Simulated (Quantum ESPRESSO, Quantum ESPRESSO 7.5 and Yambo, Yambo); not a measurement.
## PbSe (Clausthalite): G0W0 with Yambo, start to end

Aim: the G0W0 gap of PbSe (Clausthalite) on PBE, step by step.

Main program and level: Quantum ESPRESSO 7.5 and Yambo 5.3.0; PBE and many-body steps on it, plane waves.

**1. The starting structure**

The structure is cubic, space group Fm-3m (No. 225). Conventional cell: a = 6.121 Å, b = 6.121 Å, c = 6.121 Å, α = 90.00°, β = 90.00°, γ = 90.00°. Pb has 6 Se at 3.06 Å nearest. Nearest to Se lie 6 Pb at 3.06 Å. Farther neighbours and most contacts between anions are not listed.

The cell and positions come from the Crystallography Open Database and are kept as given unless a step says otherwise. Spin-orbit coupling is left out unless a step names it.

**2. Ground state**

This step: Quantum ESPRESSO 7.5; DFT, PBE, plane waves, norm-conserving pseudopotentials.

The ground-state density comes first.

Input file pw.in:

```
&control
  calculation = 'scf'
  prefix = 'x'
  outdir = 'o'
  pseudo_dir = 'pseudo'
/
&system
  ibrav = 0
  nat = 2
  ntyp = 2
  ecutwfc = 104.0
  nbnd = 28
  force_symmorphic = .true.
/
&electrons
  conv_thr = 1e-10
  electron_maxstep = 80
  mixing_beta = 0.5
/
ATOMIC_SPECIES
  Pb 207.2 Pb.upf
  Se 78.971 Se.upf
CELL_PARAMETERS angstrom
  -0.0000000000 3.0606500000 3.0606500000
  3.0606500000 -0.0000000000 3.0606500000
  3.0606500000 3.0606500000 -0.0000000000
ATOMIC_POSITIONS crystal
  Pb 0.0000000000 0.0000000000 0.0000000000
  Se 0.5000000000 0.5000000000 0.5000000000
K_POINTS automatic
  6 6 6 0 0 0
```

Command:

```console
> OMP_NUM_THREADS=1 mpirun -n 4 pw.x -nk 4 -in pw.in > pw.out
```

The program printed:

```text
Program PWSCF v.7.5 starts

     This program is part of the open-source Quantum ESPRESSO suite
     for quantum simulation of materials; please cite
         "P. Giannozzi et al., J. Phys.:Condens. Matter 21 395502 (2009);
         "P. Giannozzi et al., J. Phys.:Condens. Matter 29 465901 (2017);
         "P. Giannozzi et al., J. Chem. Phys. 152 154105 (2020);
     in publications or presentations arising from this work. More details at
     Message from routine setup:
     using ibrav=0 with symmetry is DISCOURAGED, use correct ibrav instead

     G-vector sticks info

     bravais-lattice index     =            0
     lattice parameter (alat)  =       8.1795  a.u.
     unit-cell volume          =     386.9614 (a.u.)^3
     number of atoms/cell      =            2
     number of atomic types    =            2
     number of electrons       =        46.00
     number of Kohn-Sham states=           28
     kinetic-energy cutoff     =     104.0000  Ry
     charge density cutoff     =     416.0000  Ry
     scf convergence threshold =      1.0E-10
     mixing beta               =       0.5000
     number of iterations used =            8  plain     mixing
     Exchange-correlation= PBE
                           (   1   4   3   4   0   0   0)

     celldm(1)=   8.179515  celldm(2)=   0.000000  celldm(3)=   0.000000
     celldm(4)=   0.000000  celldm(5)=   0.000000  celldm(6)=   0.000000

     crystal axes: (cart. coord. in units of alat)
               a(1) = (  -0.000000   0.707107   0.707107 )
               a(2) = (   0.707107  -0.000000   0.707107 )
               a(3) = (   0.707107   0.707107  -0.000000 )

     reciprocal axes: (cart. coord. in units 2 pi/alat)
               b(1) = ( -0.707107  0.707107  0.707107 )
               b(2) = (  0.707107 -0.707107  0.707107 )
               b(3) = (  0.707107  0.707107 -0.707107 )
     Pseudo is Norm-conserving + core correction, Zval = 22.0
     Generated using ONCVPSP code by D. R. Hamann
     Using radial grid of 1692 points,  7 beta functions with:
     Pseudo is Norm-conserving + core correction, Zval = 24.0
     Generated using ONCVPSP code by D. R. Hamann
     Using radial grid of 1214 points,  6 beta functions with:
     Pb               22.00   207.20000     Pb( 1.00)
     Se               24.00    78.97100     Se( 1.00)

     48 Sym. Ops., with inversion, found

   Cartesian axes

     site n.     atom                  positions (alat units)
         1        Pb     tau(   1) = (   0.0000000   0.0000000   0.0000000  )
         2        Se     tau(   2) = (   0.7071068   0.7071068   0.7071068  )

     number of k points=    16
                       cart. coord. in units 2pi/alat
        k(    1) = (   0.0000000   0.0000000   0.0000000), wk =   0.0092593
        k(    2) = (   0.1178511   0.1178511  -0.1178511), wk =   0.0740741
        k(    3) = (   0.2357023   0.2357023  -0.2357023), wk =   0.0740741
        k(    4) = (  -0.3535534  -0.3535534   0.3535534), wk =   0.0370370
        k(    5) = (   0.2357023   0.0000000  -0.0000000), wk =   0.0555556
        k(    6) = (   0.3535534   0.1178511  -0.1178511), wk =   0.2222222
        k(    7) = (  -0.2357023  -0.4714045   0.4714045), wk =   0.2222222
        k(    8) = (  -0.1178511  -0.3535534   0.3535534), wk =   0.2222222
        k(    9) = (   0.0000000  -0.2357023   0.2357023), wk =   0.1111111
        k(   10) = (   0.4714045   0.0000000  -0.0000000), wk =   0.0555556
     [... 4 further rows ...]
        k(   15) = (  -0.1178511  -0.3535534   0.5892557), wk =   0.2222222
        k(   16) = (  -0.7071068   0.2357023   0.0000000), wk =   0.1111111

     Dense  grid:    55369 G-vectors     FFT dimensions: (  54,  54,  54)

     Initial potential from superposition of free atoms

     starting charge      45.9978, renormalised to      46.0000
     Starting wfcs are   26 randomized atomic wfcs +    2 random wfcs

     per-process dynamical memory:    47.1 Mb

     Self-consistent Calculation

     iteration #  1     ecut=   104.00 Ry     beta= 0.50

     Threshold (ethr) on eigenvalues was too large:
     Diagonalizing with lowered threshold

     total energy              =   -1096.16120471 Ry
     estimated scf accuracy    <       0.07404077 Ry

     iteration #  2     ecut=   104.00 Ry     beta= 0.50

     total energy              =   -1096.17971315 Ry
     estimated scf accuracy    <       0.00835290 Ry

     iteration #  3     ecut=   104.00 Ry     beta= 0.50

     total energy              =   -1096.18146416 Ry
     estimated scf accuracy    <       0.00068357 Ry

     iteration #  4     ecut=   104.00 Ry     beta= 0.50

     total energy              =   -1096.18153800 Ry
     estimated scf accuracy    <       0.00003377 Ry

     iteration #  5     ecut=   104.00 Ry     beta= 0.50

     total energy              =   -1096.18154001 Ry
     estimated scf accuracy    <       0.00002711 Ry

     iteration #  6     ecut=   104.00 Ry     beta= 0.50

     total energy              =   -1096.18154445 Ry
     estimated scf accuracy    <       0.00000008 Ry

     iteration #  7     ecut=   104.00 Ry     beta= 0.50

     total energy              =   -1096.18154449 Ry
     estimated scf accuracy    <       0.00000006 Ry

     iteration #  8     ecut=   104.00 Ry     beta= 0.50

     total energy              =   -1096.18154450 Ry
     estimated scf accuracy    <          2.0E-09 Ry

     iteration #  9     ecut=   104.00 Ry     beta= 0.50

     End of self-consistent calculation

          k = 0.0000 0.0000 0.0000 (  6879 PWs)   bands (ev):

  -196.7045-136.1827-136.1827-136.1827-128.8479 -70.5358 -70.5358 -70.5358
   -36.3532 -36.3532 -36.3513 -36.3513 -36.3513  -5.9442  -5.9442  -5.9442
    -5.9403  -5.9403  -2.6984   4.5885   9.0191   9.0191   9.0191  15.6108
    15.6108  15.6108  17.4276  17.4276

          k = 0.1179 0.1179-0.1179 (  6928 PWs)   bands (ev):

  -196.7045-136.1827-136.1827-136.1827-128.8479 -70.5359 -70.5358 -70.5358
   -36.3532 -36.3532 -36.3513 -36.3513 -36.3513  -5.9473  -5.9473  -5.9432
    -5.9352  -5.9352  -2.4916   3.9323   9.0918   9.0918   9.4696  14.0323
    14.5608  14.5608  17.2315  18.0070

          k = 0.2357 0.2357-0.2357 (  6952 PWs)   bands (ev):

  -196.7045-136.1827-136.1827-136.1827-128.8479 -70.5359 -70.5358 -70.5358
   -36.3532 -36.3532 -36.3513 -36.3512 -36.3512  -5.9594  -5.9594  -5.9418
    -5.9189  -5.9189  -1.9786   2.7264   9.2882   9.2882  10.2250  12.2436
    13.1815  13.1815  17.9992  19.4646

          k =-0.3536-0.3536 0.3536 (  6934 PWs)   bands (ev):

     [... further k-points ...]

     highest occupied, lowest unoccupied level (ev):    10.8961   11.1937

!    total energy              =   -1096.18154450 Ry
     estimated scf accuracy    <          7.3E-11 Ry

     The total energy is the sum of the following terms:
     one-electron contribution =    -849.94194583 Ry
     hartree contribution      =     399.07013860 Ry
     xc contribution           =    -125.69271700 Ry
     ewald contribution        =    -519.61702027 Ry

     convergence has been achieved in   9 iterations

     XML data file, charge density, pseudopotentials, collected wavefunctions

=------------------------------------------------------------------------------=
   JOB DONE.
=------------------------------------------------------------------------------=
```

Elapsed: 18 s, on 4 MPI ranks of Arm Neoverse V1, shared host; peak memory 0.39 GiB; 73 s of CPU time.

Numbers from this step:

| Quantity | Value |
| --- | --- |
| total energy | -14914.3097 eV |
| gap | 0.2975 eV |
| k of the valence top | 0, 0, -0.5 |
| k of the conduction bottom | 0, 0, -0.5 |
| least direct gap | 0.2975 eV |

The gap is direct, at (0.000, 0.000, -0.500).

**3. Bands along the symmetry lines**

Levels along a band path, at the cheap level, show where the edges lie and whether the meshes to come will hold them.

Input file pw.in:

```
&control
  calculation = 'bands'
  prefix = 'x'
  outdir = 'o'
  pseudo_dir = 'pseudo'
/
&system
  ibrav = 0
  nat = 2
  ntyp = 2
  ecutwfc = 104.0
  nbnd = 29
  force_symmorphic = .true.
/
&electrons
  conv_thr = 1e-9
  electron_maxstep = 80
  diago_full_acc = .true.
  diago_thr_init = 5e-6
/
ATOMIC_SPECIES
  Pb 207.2 Pb.upf
  Se 78.971 Se.upf
CELL_PARAMETERS angstrom
  -0.0000000000 3.0606500000 3.0606500000
  3.0606500000 -0.0000000000 3.0606500000
  3.0606500000 3.0606500000 -0.0000000000
ATOMIC_POSITIONS crystal
  Pb 0.0000000000 0.0000000000 0.0000000000
  Se 0.5000000000 0.5000000000 0.5000000000
K_POINTS crystal
  50
  0.00000000 0.00000000 0.00000000 1
  0.06250000 0.00000000 0.06250000 1
  0.12500000 0.00000000 0.12500000 1
  0.18750000 0.00000000 0.18750000 1
  0.25000000 0.00000000 0.25000000 1
  0.31250000 0.00000000 0.31250000 1
  0.37500000 0.00000000 0.37500000 1
  0.43750000 0.00000000 0.43750000 1
  0.50000000 0.00000000 0.50000000 1
  0.51562500 0.03125000 0.51562500 1
  0.53125000 0.06250000 0.53125000 1
  0.54687500 0.09375000 0.54687500 1
  0.56250000 0.12500000 0.56250000 1
  0.57812500 0.15625000 0.57812500 1
  0.59375000 0.18750000 0.59375000 1
  0.60937500 0.21875000 0.60937500 1
  0.62500000 0.25000000 0.62500000 1
  0.37500000 0.37500000 0.75000000 1
  0.32812500 0.32812500 0.65625000 1
  0.28125000 0.28125000 0.56250000 1
  0.23437500 0.23437500 0.46875000 1
  0.18750000 0.18750000 0.37500000 1
  0.14062500 0.14062500 0.28125000 1
  0.09375000 0.09375000 0.18750000 1
  0.04687500 0.04687500 0.09375000 1
  0.00000000 0.00000000 0.00000000 1
  0.06250000 0.06250000 0.06250000 1
  0.12500000 0.12500000 0.12500000 1
  0.18750000 0.18750000 0.18750000 1
  0.25000000 0.25000000 0.25000000 1
  0.31250000 0.31250000 0.31250000 1
  0.37500000 0.37500000 0.37500000 1
  0.43750000 0.43750000 0.43750000 1
  0.50000000 0.50000000 0.50000000 1
  0.50000000 0.46875000 0.53125000 1
  0.50000000 0.43750000 0.56250000 1
  0.50000000 0.40625000 0.59375000 1
  0.50000000 0.37500000 0.62500000 1
  0.50000000 0.34375000 0.65625000 1
  0.50000000 0.31250000 0.68750000 1
  0.50000000 0.28125000 0.71875000 1
  0.50000000 0.25000000 0.75000000 1
  0.50000000 0.21875000 0.71875000 1
  0.50000000 0.18750000 0.68750000 1
  0.50000000 0.15625000 0.65625000 1
  0.50000000 0.12500000 0.62500000 1
  0.50000000 0.09375000 0.59375000 1
  0.50000000 0.06250000 0.56250000 1
  0.50000000 0.03125000 0.53125000 1
  0.50000000 0.00000000 0.50000000 1
```

The program printed:

```text
[banner, memory and clock lines left out]
Program PWSCF v.7.5 starts

     Atomic positions and unit cell read from directory:
     o/x.save/

     Message from routine setup:
     using ibrav=0 with symmetry is DISCOURAGED, use correct ibrav instead

     G-vector sticks info

     bravais-lattice index     =            0
     lattice parameter (alat)  =       8.1795  a.u.
     unit-cell volume          =     386.9614 (a.u.)^3
     number of atoms/cell      =            2
     number of atomic types    =            2
     number of electrons       =        46.00
     number of Kohn-Sham states=           29
     kinetic-energy cutoff     =     104.0000  Ry
     charge density cutoff     =     416.0000  Ry
     Exchange-correlation= PBE
                           (   1   4   3   4   0   0   0)

     celldm(1)=   8.179515  celldm(2)=   0.000000  celldm(3)=   0.000000
     celldm(4)=   0.000000  celldm(5)=   0.000000  celldm(6)=   0.000000

     crystal axes: (cart. coord. in units of alat)
               a(1) = (  -0.000000   0.707107   0.707107 )
               a(2) = (   0.707107  -0.000000   0.707107 )
               a(3) = (   0.707107   0.707107  -0.000000 )

     reciprocal axes: (cart. coord. in units 2 pi/alat)
               b(1) = ( -0.707107  0.707107  0.707107 )
               b(2) = (  0.707107 -0.707107  0.707107 )
               b(3) = (  0.707107  0.707107 -0.707107 )
     Pseudo is Norm-conserving + core correction, Zval = 22.0
     Generated using ONCVPSP code by D. R. Hamann
     Using radial grid of 1692 points,  7 beta functions with:
     Pseudo is Norm-conserving + core correction, Zval = 24.0
     Generated using ONCVPSP code by D. R. Hamann
     Using radial grid of 1214 points,  6 beta functions with:
     Pb               22.00   207.20000     Pb( 1.00)
     Se               24.00    78.97100     Se( 1.00)

     48 Sym. Ops., with inversion, found

   Cartesian axes

     site n.     atom                  positions (alat units)
         1        Pb     tau(   1) = (   0.0000000   0.0000000   0.0000000  )
         2        Se     tau(   2) = (   0.7071068   0.7071068   0.7071068  )

     number of k points=    50
                       cart. coord. in units 2pi/alat
        k(    1) = (   0.0000000   0.0000000   0.0000000), wk =   0.0400000
        k(    2) = (   0.0000000   0.0883883   0.0000000), wk =   0.0400000
        k(    3) = (   0.0000000   0.1767767   0.0000000), wk =   0.0400000
[...]
[... 38 further rows ...]
        k(   49) = (   0.0441942   0.7071068   0.0000000), wk =   0.0400000
        k(   50) = (   0.0000000   0.7071068   0.0000000), wk =   0.0400000

     Dense  grid:    55369 G-vectors     FFT dimensions: (  54,  54,  54)

     The potential is recalculated from file :
     o/x.save/charge-density

     Starting wfcs are   26 randomized atomic wfcs +    3 random wfcs

     Band Structure Calculation

     End of band structure calculation

          k = 0.0000 0.0000 0.0000 (  6879 PWs)   bands (ev):

  -196.7043-136.1826-136.1826-136.1826-128.8480 -70.5359 -70.5359 -70.5359
   -36.3531 -36.3531 -36.3512 -36.3512 -36.3512  -5.9442  -5.9442  -5.9442
    -5.9403  -5.9403  -2.6984   4.5885   9.0191   9.0191   9.0191  15.6108
    15.6108  15.6108  17.4276  17.4276  17.4276

          k = 0.0000 0.0884 0.0000 (  6907 PWs)   bands (ev):

  -196.7043-136.1826-136.1826-136.1826-128.8480 -70.5359 -70.5359 -70.5359
   -36.3531 -36.3531 -36.3512 -36.3512 -36.3512  -5.9449  -5.9427  -5.9426
[...]
15.5429  15.5429  17.0840  17.7122  17.7122

          k = 0.0000 0.1768 0.0000 (  6923 PWs)   bands (ev):

  -196.7043-136.1826-136.1826-136.1826-128.8480 -70.5359 -70.5359 -70.5359
[...]
15.4629  15.4629  16.4907  18.4244  18.4244

          k =-0.0000 0.2652 0.0000 (  6935 PWs)   bands (ev):

[...]
k = 0.0000 0.4419-0.0000 (  6947 PWs)   bands (ev):

[...]
k =-0.0000 0.5303 0.0000 (  6955 PWs)   bands (ev):

[...]
k = 0.0000 0.6187-0.0000 (  6946 PWs)   bands (ev):

[...]
k = 0.4640 0.4640-0.0000 (  6901 PWs)   bands (ev):

[...]
k = 0.3315 0.3315-0.0000 (  6927 PWs)   bands (ev):

[...]
k = 0.3094 0.7071-0.0000 (  6898 PWs)   bands (ev):

[...]
k = 0.2210 0.7071-0.0000 (  6924 PWs)   bands (ev):

[...]
k = 0.1768 0.7071-0.0000 (  6928 PWs)   bands (ev):

[...]
k = 0.0442 0.7071 0.0000 (  6956 PWs)   bands (ev):

  -196.7043-136.1826-136.1826-136.1826-128.8480 -70.5360 -70.5359 -70.5359
[...]
16.3552  16.5403  16.9219  22.3059  22.6609

          k = 0.0000 0.7071 0.0000 (  6918 PWs)   bands (ev):

  -196.7043-136.1826-136.1826-136.1826-128.8480 -70.5360 -70.5359 -70.5359
   -36.3532 -36.3531 -36.3512 -36.3511 -36.3511  -6.0679  -5.9622  -5.9213
    -5.8997  -5.8997  -1.2656   3.5125   5.9176   7.6646   7.6646  14.6027
    16.5079  16.5079  16.9439  22.2420  22.5507

     XML data file, pseudopotentials, collected wavefunctions
```

Run time: 12 s. Hardware: 4 MPI ranks; peak memory 0.31 GiB.

This step gave:

```
gap                        : 0.2975 eV
k of the valence top       : 0.5, 0.5, 0.5
k of the conduction bottom : 0.5, 0.5, 0.5
least direct gap           : 0.2975 eV
```

The gap is 0.298 eV, as in the run before at this level.

Electronic bands along the path, in eV, zero at the top of the highest filled band:

| point | band 20 | band 21 | band 22 | band 23 | band 24 | band 25 | band 26 | band 27 |
| --- | --- | --- | --- | --- | --- | --- | --- | --- |
| Γ | -6.31 | -1.88 | -1.88 | -1.88 | 4.71 | 4.71 | 4.71 | 6.53 |
| halfway | -7.38 | -2.60 | -2.60 | -1.63 | 2.40 | 4.56 | 4.76 | 4.76 |
| X | -7.38 | -4.98 | -3.23 | -3.23 | 3.71 | 5.61 | 5.61 | 6.05 |
| halfway | -7.60 | -4.87 | -3.10 | -2.99 | 3.86 | 5.10 | 5.33 | 5.88 |
| U | -8.04 | -4.57 | -2.72 | -2.39 | 3.40 | 4.02 | 5.44 | 5.84 |
| jump to K | -8.04 | -4.57 | -2.72 | -2.39 | 3.40 | 4.02 | 5.44 | 5.84 |
| halfway | -7.80 | -2.89 | -1.38 | -0.43 | 1.26 | 2.18 | 4.21 | 7.17 |
| Γ | -6.31 | -1.88 | -1.88 | -1.88 | 4.71 | 4.71 | 4.71 | 6.53 |
| halfway | -7.57 | -1.72 | -1.72 | -1.05 | 2.17 | 2.92 | 2.92 | 6.54 |
| L | -8.80 | -1.47 | -1.47 | 0.00 | 0.30 | 1.70 | 1.70 | 8.56 |
| halfway | -8.47 | -3.25 | -2.87 | -0.82 | 1.40 | 3.43 | 4.11 | 7.63 |
| W | -8.02 | -4.23 | -4.23 | -0.79 | 1.89 | 4.95 | 4.96 | 7.74 |
| halfway | -7.73 | -4.77 | -3.56 | -2.24 | 3.83 | 4.12 | 5.72 | 6.14 |
| X | -7.38 | -4.98 | -3.23 | -3.23 | 3.71 | 5.61 | 5.61 | 6.05 |

The electronic bands as a text plot (rows in eV, shown from -8.0 to 6.3 only):

```
    6.0 | +          ++++ +                                  ++++
    5.4 |  ++     +++++++++                                ++   +
    4.8 |++++++++++    ++  +++       ++++              ++++++  +
    4.2 | +     +++      ++   ++++++++  +++           ++     ++
    3.6 |       ++ ++++++++        ++    +++         ++      + ++
    3.0 |                  +       ++      ++       ++
    2.4 |  ++ ++           +++  +++         +++     +       +
    1.8 |    +              ++++ ++          +++++++   +++++
    1.2 |                     +++              +     ++
    0.6 |                                       + +++
    0.0 |                                       *+**
   -0.6 |                     *****          ***    *******
   -1.1 |  ***              **  *  **      **              **
   -1.7 |**   **           ***** ********************
   -2.3 |  *****         ***     ****               **       **
   -2.9 |       ***********     *                    **        **
   -3.5 |                   ****                      **     ****
   -4.1 |         *        *                            *****
   -4.7 |          ********                                 *****
   -5.3 |
   -5.9 |
   -6.5 |****                        ******
   -7.1 |    ***     *           ****      *
   -7.7 |       ***** ****      *           *              ******
         Γ           X  U|K            Γ         L        W     X
```

(Continued in part 2 of 3.)

[Paths, hosts, dates, memory and timing lines, banners, echoed tables and standing remarks are left out of the program output.]

[Logs are printed without paths, hosts, clocks, repeated set-up lines and the standing remarks that a program may print on its own settings, such as how far it seeks lower states.]

[Runs of the session that timed out or met a known fault of the program may be left out.]

[Hosts, paths, dates, database ids (printed as entryN), source tags and the programs' standing remarks are cut or masked in the printed files.]
